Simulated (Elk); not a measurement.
An input for Elk 11.2.3 (patched build) (K2Se (Fm-3m)):

```
tasks
  320

xctype
  3

rgkmax
  8.5

gmaxvr
  18.0

lmaxapw
  10

lmaxo
  8

nxlo
  2

lorbcnd
  .true.

autolinengy
  .true.

tshift
  .false.

ngridk
  4 4 4

vkloff
  0.05 0.15 0.25

nempty
  10

swidth
  0.00551

scissor
  0.08900

gmaxrf
  1.5

wplot
  269 100 0
  0.0 0.4946

optcomp
  1 1
  2 2
  3 3

fxctype
  210

sppath
  './'

avec
  0.0000000000 7.2527688663 7.2527688663
  7.2527688663 0.0000000000 7.2527688663
  7.2527688663 7.2527688663 0.0000000000

atoms
  2
  'K.in'
  2
  0.2500000000 0.2500000000 0.2500000000
  0.7500000000 0.7500000000 0.7500000000
  'Se.in'
  1
  0.0000000000 0.0000000000 0.0000000000
```

```sh
OMP_NUM_THREADS=4 elk > log
```

**Question.** Estimate wall time and host memory on 4 threads of Arm Neoverse V1, shared host.

It took 32 s; on shared hardware allow 16 s to 65 s. Peak host memory was 0.28 GiB.

[Paths, hosts, dates, memory and timing lines, banners, echoed tables and standing remarks are left out of the program output.]

[Logs are printed without paths, hosts, clocks, repeated set-up lines and the standing remarks that a program may print on its own settings, such as how far it seeks lower states.]

[Runs of the session that timed out or met a known fault of the program may be left out.]

[Hosts, paths, dates, database ids (printed as entryN), source tags and the programs' standing remarks are cut or masked in the printed files.]
